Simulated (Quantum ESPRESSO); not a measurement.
# ScS (Fm-3m): potentials for phonons, part 2 of 2

Wanted: the same phonon run on ScS (Fm-3m) at several levels.

Quantum ESPRESSO 7.5; DFT LDA, scalar-relativistic, plane waves, PseudoDojo norm-conserving pseudopotentials.

So far. Step 4 (Relaxing the cell and atoms): Little changed from the start: no atom moved by 0.005 Å and no cell edge by 0.1 %. Step 5 (Ground state): The cell stands at -0.002 GPa, close enough for phonons. The relaxed cell has a = 5.094 Å (conventional setting).

The database entry behind the starting cell differs from later determinations by our own check (about 0.5 % short, Sc-poor sample), so it need not match the best structure at ambient conditions.

## 6. Zone-centre response

At q = 0 one unit cell holds all displacements; symmetry groups them into irreducible representations that are solved one by one. With smeared occupations no response to a homogeneous field can be asked.

File ph.in:

```
phonons
 &inputph
    prefix='x',
    outdir='./tmp',
    fildyn='g.dyn',
    tr2_ph=1.0d-18,
    alpha_mix(1)=0.4,
    nmix_ph=8,
 /
0.000000000000 0.000000000000 0.000000000000
```

Run with:

```sh
$ OMP_NUM_THREADS=1 mpirun -n 4 ph.x -nk 4 -in ph.in > ph.out
```

The log of the run:

```text
[banners, grids, parts of the stress and lines that vanish by symmetry left out]
[banner, memory and clock lines left out]
Program PHONON v.7.5

     ./tmp/x.save/

     IMPORTANT: XC functional enforced from input :
     Exchange-correlation= PW
                           (   1   4   0   0   0   0   0)
     Any further DFT definition will be discarded
     Please, verify this is what you really want

     G-vector sticks info

     Reading collected, re-writing distributed wavefunctions in ./tmp/

     Number and degeneracy of irreps per q-point
       N         xq(1)         xq(2)         xq(3)   N irreps
       1   0.000000000   0.000000000   0.000000000       2
        3   3

     Calculation of q =    0.0000000   0.0000000   0.0000000

Possibly too few bands at point    1   0.00000   0.00000   0.00000

Possibly too few bands at point    2   0.07071   0.07071  -0.07071

     phonons

     bravais-lattice index     =            0
     lattice parameter (alat)  =       6.8066  a.u.
     unit-cell volume          =     222.9841 (a.u.)^3
     number of atoms/cell      =            2
     number of atomic types    =            2
     kinetic-energy cut-off    =      70.0000  Ry
     charge density cut-off    =     280.0000  Ry
     convergence threshold     =      1.0E-18
     beta                      =       0.4000
     number of iterations used =            8
     Exchange-correlation= PW
                           (   1   4   0   0   0   0   0)

     celldm(1)=    6.80659  celldm(2)=    0.00000  celldm(3)=    0.00000
     celldm(4)=    0.00000  celldm(5)=    0.00000  celldm(6)=    0.00000

     crystal axes: (cart. coord. in units of alat)
               a(1) = (  0.0000  0.7071  0.7071 )
               a(2) = (  0.7071  0.0000  0.7071 )
               a(3) = (  0.7071  0.7071  0.0000 )

     reciprocal axes: (cart. coord. in units 2 pi/alat)
               b(1) = ( -0.7071  0.7071  0.7071 )
               b(2) = (  0.7071 -0.7071  0.7071 )
               b(3) = (  0.7071  0.7071 -0.7071 )

     Atoms inside the unit cell:

     Cartesian axes

     site n.  atom      mass           positions (alat units)
        1  Sc     44.9559   tau(    1) = (    0.70711    0.70711    0.70711  )
        2  S      32.0600   tau(    2) = (    0.00000    0.00000    0.00000  )

     Computing dynamical matrix for
                    q = (   0.0000000   0.0000000   0.0000000 )

     49 Sym.Ops. (with q -> -q+G )

     G cutoff =  328.5924  (  17573 G-vectors)     FFT grid: ( 40, 40, 40)

     number of k points=    47  Marzari-Vanderbilt smearing, width (Ry)=  0.0200
                       cart. coord. in units 2pi/alat
        k(    1) = (   0.0000000   0.0000000   0.0000000), wk =   0.0020000
        k(    2) = (   0.0707107   0.0707107  -0.0707107), wk =   0.0160000
        k(    3) = (   0.1414214   0.1414214  -0.1414214), wk =   0.0160000
        [... further k-points left out ...]

     PseudoPot. # 1 for Sc read from file:
     ./pseudo/Sc.upf
     Pseudo is Norm-conserving + core correction, Zval = 11.0
     Using radial grid of 1622 points,  6 beta functions with:
                l(1) =   0
                l(2) =   0
                l(3) =   1
                l(4) =   1
                l(5) =   2
                l(6) =   2

     PseudoPot. # 2 for S  read from file:
     ./pseudo/S.upf
     Pseudo is Norm-conserving + core correction, Zval =  6.0
     Using radial grid of 1132 points,  6 beta functions with:
                l(1) =   0
                l(2) =   0
                l(3) =   1
                l(4) =   1
                l(5) =   2
                l(6) =   2

     Mode symmetry, O_h (m-3m)  point group:

     Atomic displacements:
     There are    2 irreducible representations

     Representation     1      3 modes -  To be done

     Representation     2      3 modes -  To be done

     Alpha used in Ewald sum =   2.8000

     Representation #   1 modes #   1   2   3

     Self-consistent Calculation
      iter #   1   av.it.:   6.8
      thresh= 1.000E-02 alpha_mix =  0.400 |ddv_scf|^2 =  1.816E-07
      iter #   2   av.it.:  13.4
      thresh= 4.261E-05 alpha_mix =  0.400 |ddv_scf|^2 =  1.142E-08
      iter #   3   av.it.:  13.5
      thresh= 1.069E-05 alpha_mix =  0.400 |ddv_scf|^2 =  6.434E-10
      iter #   4   av.it.:  14.0
      thresh= 2.537E-06 alpha_mix =  0.400 |ddv_scf|^2 =  1.436E-11
      iter #   5   av.it.:  14.1
      thresh= 3.790E-07 alpha_mix =  0.400 |ddv_scf|^2 =  3.243E-13
      iter #   6   av.it.:  14.3
      thresh= 5.695E-08 alpha_mix =  0.400 |ddv_scf|^2 =  2.698E-14
      iter #   7   av.it.:  14.6
      thresh= 1.643E-08 alpha_mix =  0.400 |ddv_scf|^2 =  7.313E-16
      iter #   8   av.it.:  14.7
      thresh= 2.704E-09 alpha_mix =  0.400 |ddv_scf|^2 =  1.071E-18
      iter #   9   av.it.:  14.1
      thresh= 1.035E-10 alpha_mix =  0.400 |ddv_scf|^2 =  3.012E-19

     End of self-consistent calculation

     Convergence has been achieved

     Representation #   2 modes #   4   5   6

     Self-consistent Calculation
      iter #   1   av.it.:   8.7
      thresh= 1.000E-02 alpha_mix =  0.400 |ddv_scf|^2 =  2.094E-06
      iter #   2   av.it.:  14.0
      thresh= 1.447E-04 alpha_mix =  0.400 |ddv_scf|^2 =  9.422E-08
      iter #   3   av.it.:  14.0
      thresh= 3.070E-05 alpha_mix =  0.400 |ddv_scf|^2 =  2.813E-09
      iter #   4   av.it.:  14.7
      thresh= 5.303E-06 alpha_mix =  0.400 |ddv_scf|^2 =  1.234E-10
      iter #   5   av.it.:  14.9
      thresh= 1.111E-06 alpha_mix =  0.400 |ddv_scf|^2 =  3.884E-12
      iter #   6   av.it.:  14.8
      thresh= 1.971E-07 alpha_mix =  0.400 |ddv_scf|^2 =  2.181E-13
      iter #   7   av.it.:  15.3
      thresh= 4.670E-08 alpha_mix =  0.400 |ddv_scf|^2 =  1.934E-15
      iter #   8   av.it.:  14.5
      thresh= 4.397E-09 alpha_mix =  0.400 |ddv_scf|^2 =  1.899E-18
      iter #   9   av.it.:  14.9
      thresh= 1.378E-10 alpha_mix =  0.400 |ddv_scf|^2 =  1.849E-19

     End of self-consistent calculation

     Convergence has been achieved

     Number of q in the star =    1
     List of q in the star:
          1   0.000000000   0.000000000   0.000000000

     Diagonalizing the dynamical matrix

     q = (    0.000000000   0.000000000   0.000000000 )

 **************************************************************************
     freq (    1) =      -0.022938 [THz] =      -0.765143 [cm-1]
     freq (    2) =      -0.022938 [THz] =      -0.765143 [cm-1]
     freq (    3) =      -0.022938 [THz] =      -0.765143 [cm-1]
     freq (    4) =      10.116771 [THz] =     337.459161 [cm-1]
     freq (    5) =      10.116771 [THz] =     337.459161 [cm-1]
     freq (    6) =      10.116771 [THz] =     337.459161 [cm-1]
 **************************************************************************

     Mode symmetry, O_h (m-3m)  point group:

     freq (   1-   3) =         -0.8  [cm-1]   --> T_1u G_15  G_4- I
     freq (   4-   6) =        337.5  [cm-1]   --> T_1u G_15  G_4- I
```

Wall time 1.9 min (4 MPI ranks of Arm Neoverse V1, shared host); 7.4 min of CPU time.

Numbers from this step:

* largest acoustic frequency at the zone centre before the sum rule: -0.77 cm⁻¹
* highest optical zone-centre mode (no LO-TO term): 337.5 cm⁻¹
* lowest optical zone-centre mode: 337.5 cm⁻¹

The acoustic modes at Γ come out as far as 0.8 cm⁻¹ from zero, where they should vanish, a small numerical error.

## 7. Modes with the sum rule

A rigid shift of the crystal must cost nothing, but grids and finite bases break this; the acoustic sum rule is imposed before the matrix is diagonalised again.

File dynmat.in:

```
 &input
    fildyn='g.dyn',
    asr='simple',
    fileig='dynmat.eig',
 /
```

Run with:

```sh
$ dynmat.x -in dynmat.in > dynmat.out
```

The log of the run:

```text
[banner, memory and clock lines left out]
Program DYNMAT v.7.5

     Reading Dynamical Matrix from file g.dyn
     ...Force constants read
     ...epsilon and Z* not read (not found on file)
     A direction for q was not specified:TO-LO splitting will be absent

     Polarizability (A^3 units)
     multiply by 1.000000 for Clausius-Mossotti correction
         0.000000    0.000000    0.000000
         0.000000    0.000000    0.000000
         0.000000    0.000000    0.000000

     IR activities are in (D/A)^2/amu units

# mode   [cm-1]    [THz]      IR
    1     -0.00   -0.0000    0.0000
    2     -0.00   -0.0000    0.0000
    3      0.00    0.0000    0.0000
    4    337.46   10.1168    0.0000
    5    337.46   10.1168    0.0000
    6    337.46   10.1168    0.0000
```

The job ended after 0.47 s (1 thread).

Unit eigenvectors of the mass-weighted matrix after the sum rule; no LO-TO term. The modes at Γ (shares of kinetic energy by element, %):

```
mode  frequency (cm⁻¹)  symmetry  Sc %  S %
   1               0.0  acoustic    58   42
   2               0.0  acoustic    58   42
   3               0.0  acoustic    58   42
   4             337.5       T1u    42   58
   5             337.5       T1u    42   58
   6             337.5       T1u    42   58
```

Displacements in mode 4 (337.5 cm⁻¹), the largest set to 1:
```
Sc1 -0.10 -0.71  0.00
S2   0.15  1.00  0.00
```

The rule moves no optical mode by more than 0.1 cm⁻¹.

## 8. Relaxation, LDA, GBRV ultrasoft

The potential files change with the level, under the same file names as before.

This step: DFT LDA, scalar-relativistic, plane waves, GBRV ultrasoft pseudopotentials (Quantum ESPRESSO 7.5).

File relax.in:

```
 &control
    calculation='vc-relax',
    prefix='x',
    outdir='./tmp',
    pseudo_dir='./pseudo',
    tprnfor=.true.,
    tstress=.true.,
    forc_conv_thr=2.0d-05,
    etot_conv_thr=1.0d-07,
    nstep=40,
 /
 &system
    ibrav=0,
    nat=2,
    ntyp=2,
    ecutwfc=40.0,
    ecutrho=240.0,
    occupations='smearing',
    smearing='mv',
    degauss=0.02,
 /
 &electrons
    conv_thr=1.0d-11,
    mixing_beta=0.7,
    electron_maxstep=100,
 /
 &ions
 /
 &cell
    press_conv_thr=0.2,
 /
ATOMIC_SPECIES
 Sc     44.9559  Sc.upf
 S      32.0600  S.upf
CELL_PARAMETERS angstrom
     0.000000000    2.546922539    2.546922539
     2.546922539    0.000000000    2.546922539
     2.546922539    2.546922539    0.000000000
ATOMIC_POSITIONS crystal
 Sc     0.500000000   0.500000000   0.500000000
 S      0.000000000   0.000000000   0.000000000
K_POINTS automatic
 10 10 10 0 0 0
```

Run with:

```sh
$ OMP_NUM_THREADS=1 mpirun -n 4 pw.x -nk 4 -in relax.in > relax.out
```

The log of the run:

```text
[banners, grids, parts of the stress and lines that vanish by symmetry left out]
[banner, memory and clock lines left out]
Program PWSCF v.7.5

[...]
kinetic-energy cutoff     =      40.0000  Ry
     charge density cutoff     =     240.0000  Ry
     scf convergence threshold =      1.0E-11
[...]
energy convergence thresh.=      1.0E-07
     force convergence thresh. =      2.0E-05
     press convergence thresh. =      2.0E-01
     Exchange-correlation=  SLA  PZ   NOGX NOGC
                           (   1   1   0   0   0   0   0)
[...]
48 Sym. Ops., with inversion, found
[...]
number of k points=    47  Marzari-Vanderbilt smearing, width (Ry)=  0.0200
[...]
End of self-consistent calculation
[...]
the Fermi energy is    12.7865 ev
!    total energy              =    -118.70460578 Ry
[...]
press convergence thresh. =      2.0E-01
     Exchange-correlation=  SLA  PZ   NOGX NOGC
                           (   1   1   0   0   0   0   0)
[...]
48 Sym. Ops., with inversion, found
[...]
number of k points=    47  Marzari-Vanderbilt smearing, width (Ry)=  0.0200
[...]
c_bands:  1 eigenvalues not converged
     c_bands:  1 eigenvalues not converged
     c_bands:  2 eigenvalues not converged
[...]
End of self-consistent calculation
[...]
the Fermi energy is    12.7609 ev
!    total energy              =    -118.70461111 Ry
[...]
convergence has been achieved in  16 iterations
[...]
atom    1 type  1   force =    -0.00000000   -0.00000000   -0.00000000
     atom    2 type  2   force =     0.00000000   -0.00000000   -0.00000000
     Total force =     0.000000     Total SCF correction =     0.000000
[...]
total   stress  (Ry/bohr**3)                   (kbar)     P=        0.01
[...]
XML data file, charge density, pseudopotentials, collected wavefunctions
```

It took 18 s on 4 MPI ranks.

Little changed from the start: no atom moved by 0.005 Å and no cell edge by 0.1 %.

Numbers from this step:

| Property | Result |
| --- | --- |
| volume per atom | 16.55 Å³ |
| pressure | 0.001 GPa |

## 9. Self-consistent run for the response, LDA, GBRV ultrasoft

File scf.in:

```
 &control
    calculation='scf',
    prefix='x',
    outdir='./tmp',
    pseudo_dir='./pseudo',
    tprnfor=.true.,
    tstress=.true.,
 /
 &system
    ibrav=0,
    nat=2,
    ntyp=2,
    ecutwfc=40.0,
    ecutrho=240.0,
    occupations='smearing',
    smearing='mv',
    degauss=0.02,
 /
 &electrons
    conv_thr=1.0d-12,
    mixing_beta=0.7,
    electron_maxstep=100,
 /
ATOMIC_SPECIES
 Sc     44.9559  Sc.upf
 S      32.0600  S.upf
CELL_PARAMETERS angstrom
     0.000000000    2.548444793    2.548444793
     2.548444793    0.000000000    2.548444793
     2.548444793    2.548444793    0.000000000
ATOMIC_POSITIONS crystal
 Sc     0.500000000   0.500000000   0.500000000
 S      0.000000000   0.000000000   0.000000000
K_POINTS automatic
 10 10 10 0 0 0
```

Run with:

```sh
$ OMP_NUM_THREADS=1 mpirun -n 4 pw.x -nk 4 -in scf.in > scf.out
```

The log of the run:

```text
[banners, grids, parts of the stress and lines that vanish by symmetry left out]
[banner, memory and clock lines left out]
Program PWSCF v.7.5

[...]
kinetic-energy cutoff     =      40.0000  Ry
     charge density cutoff     =     240.0000  Ry
     scf convergence threshold =      1.0E-12
[...]
Exchange-correlation=  SLA  PZ   NOGX NOGC
                           (   1   1   0   0   0   0   0)
[...]
48 Sym. Ops., with inversion, found
[...]
number of k points=    47  Marzari-Vanderbilt smearing, width (Ry)=  0.0200
[...]
End of self-consistent calculation
[...]
the Fermi energy is    12.7609 ev
!    total energy              =    -118.70461111 Ry
[...]
convergence has been achieved in  12 iterations
[...]
atom    1 type  1   force =     0.00000000   -0.00000000    0.00000000
     atom    2 type  2   force =    -0.00000000    0.00000000   -0.00000000
     Total force =     0.000000     Total SCF correction =     0.000000
[...]
total   stress  (Ry/bohr**3)                   (kbar)     P=        0.01
[...]
XML data file, charge density, pseudopotentials, collected wavefunctions
```

It took 5.6 s on 4 MPI ranks.

## 10. Linear response at Γ, LDA, GBRV ultrasoft

It starts from a fresh copy of the ground state of step 9.

ph.in is that of step 6.

Run with:

```sh
$ OMP_NUM_THREADS=1 mpirun -n 4 ph.x -nk 4 -in ph.in > ph.out
```

The log of the run:

```text
[banners, grids, parts of the stress and lines that vanish by symmetry left out]
[banner, memory and clock lines left out]
Program PHONON v.7.5

[...]
Exchange-correlation= PZ
                           (   1   1   0   0   0   0   0)
[...]
kinetic-energy cut-off    =      40.0000  Ry
     charge density cut-off    =     240.0000  Ry
     convergence threshold     =      1.0E-18
[...]
Exchange-correlation= PZ
                           (   1   1   0   0   0   0   0)
[...]
q = (   0.0000000   0.0000000   0.0000000 )
     49 Sym.Ops. (with q -> -q+G )
     G cutoff =  281.9874  (  14067 G-vectors)     FFT grid: ( 36, 36, 36)
     G cutoff =  187.9916  (   7631 G-vectors)  smooth grid: ( 27, 27, 27)
     number of k points=    47  Marzari-Vanderbilt smearing, width (Ry)=  0.0200
[...]
Mode symmetry, O_h (m-3m)  point group:
[...]
Representation #   1 modes #   1   2   3
[...]
End of self-consistent calculation
     Convergence has been achieved
     Representation #   2 modes #   4   5   6
[...]
End of self-consistent calculation
     Convergence has been achieved
[...]
q = (    0.000000000   0.000000000   0.000000000 )
[...]
freq (    1) =      -0.216479 [THz] =      -7.220964 [cm-1]
     freq (    2) =      -0.216479 [THz] =      -7.220964 [cm-1]
     freq (    3) =      -0.216479 [THz] =      -7.220964 [cm-1]
     freq (    4) =      10.095241 [THz] =     336.740992 [cm-1]
     freq (    5) =      10.095241 [THz] =     336.740992 [cm-1]
     freq (    6) =      10.095241 [THz] =     336.740992 [cm-1]
[...]
Mode symmetry, O_h (m-3m)  point group:
     freq (   1-   3) =         -7.2  [cm-1]   --> T_1u G_15  G_4- I
     freq (   4-   6) =        336.7  [cm-1]   --> T_1u G_15  G_4- I
```

Elapsed: 57 s, on 4 MPI ranks.

Numbers from this step:

```
largest acoustic frequency at the zone centre before the sum rule : -7.22 cm⁻¹
highest optical zone-centre mode (no LO-TO term)                  : 336.7 cm⁻¹
lowest optical zone-centre mode                                   : 336.7 cm⁻¹
```

The acoustic modes at Γ come out as far as 7.2 cm⁻¹ from zero, where they should vanish, a small numerical error.

## 11. Modes with the sum rule, LDA, GBRV ultrasoft

dynmat.in is that of step 7.

Run with:

```sh
$ dynmat.x -in dynmat.in > dynmat.out
```

The log of the run:

```text
[banner, memory and clock lines left out]
Program DYNMAT v.7.5

     Reading Dynamical Matrix from file g.dyn
     ...Force constants read
     ...epsilon and Z* not read (not found on file)
     A direction for q was not specified:TO-LO splitting will be absent

     Polarizability (A^3 units)
     multiply by 1.000000 for Clausius-Mossotti correction
         0.000000    0.000000    0.000000
         0.000000    0.000000    0.000000
         0.000000    0.000000    0.000000

     IR activities are in (D/A)^2/amu units

# mode   [cm-1]    [THz]      IR
    1     -0.00   -0.0000    0.0000
    2     -0.00   -0.0000    0.0000
    3      0.00    0.0000    0.0000
    4    336.82   10.0977    0.0000
    5    336.82   10.0977    0.0000
    6    336.82   10.0977    0.0000
```

Elapsed: 0.47 s, on 1 thread.

Numbers from this step:

| Quantity | Value |
| --- | --- |
| highest optical zone-centre mode (no LO-TO term) | 336.8 cm⁻¹ |
| lowest optical zone-centre mode | 336.8 cm⁻¹ |

Unit eigenvectors of the mass-weighted matrix after the sum rule; no LO-TO term. Modes at Γ, with each element's share of the kinetic energy:

```
mode  frequency (cm⁻¹)  symmetry  Sc %  S %
   1               0.0  acoustic    58   42
   2               0.0  acoustic    58   42
   3               0.0  acoustic    58   42
   4             336.8       T1u    42   58
   5             336.8       T1u    42   58
   6             336.8       T1u    42   58
```

With LDA and GBRV ultrasoft the highest optical mode lies at 337 cm⁻¹, -0.2 % from the first level, in a cell 0.2 % larger.

## 12. The ladder

Simple sum rule. Levels:

```
functional                  potentials  ecutwfc (Ry)    k mesh  volume (Å³/atom)  pressure (GPa)  gap (eV)  optical mode 1 (cm⁻¹)  optical mode 2 (cm⁻¹)  optical mode 3 (cm⁻¹)  mean ε∞  CPU time (s)
       LDA  PseudoDojo norm-conserving            70  10x10x10             16.52               0         0                  337.5                  337.5                  337.5        –         479.1
       LDA              GBRV ultrasoft            40  10x10x10             16.55               0         0                  336.8                  336.8                  336.8        –         248.5
```

## 13. Outcome

| Quantity | Value |
| --- | --- |
| space group after relaxation | Fm-3m |
| volume per atom | 16.5 Å³ |
| highest optical zone-centre mode (no LO-TO term) | 337.5 cm⁻¹ |
| imaginary optical modes at the zone centre, first level (no q mesh in this session) | none |
| highest listed optical mode, LDA with PseudoDojo NC | 337.5 cm⁻¹ |
| highest listed optical mode, LDA with GBRV ultrasoft | 336.8 cm⁻¹ |

What this shows: Counted from their means, the levels span 0.2 % in volume and 0.2 % in the highest listed mode, with one functional throughout. Left out of this account: PBE with PseudoDojo NC, since it is gradient-corrected and no frozen-mode check or second program bears its response out. What is said of the levels holds for those shown. At the LDA level the optical modes of ScS (Fm-3m) at the zone centre lie at 337 cm⁻¹. These are harmonic frequencies at zero temperature: anharmonic shifts and linewidths and thermal expansion are left out. In a metal the frequencies hang on the k mesh and the smearing, most of all near Kohn anomalies. The runs are without spin polarisation, although the cell has an odd electron count or an open d or f shell, so a magnetic state was not tested. The relaxation ran at 70 Ry, under the 78 Ry recommended for these files; the stress of so short a basis can leave the cell about one per cent too small. The LDA runs differ in the fit of the correlation energy, Perdew-Zunger in some and Perdew-Wang in others.

[Host names and launcher messages were left out of these logs when they were recorded.]

[Logs are printed without paths, hosts, clocks, repeated set-up lines and the standing remarks that a program may print on its own settings, such as how far it seeks lower states.]

[Hosts, paths, dates, database ids (printed as entryN), source tags and the programs' standing remarks are cut or masked in the printed files.]
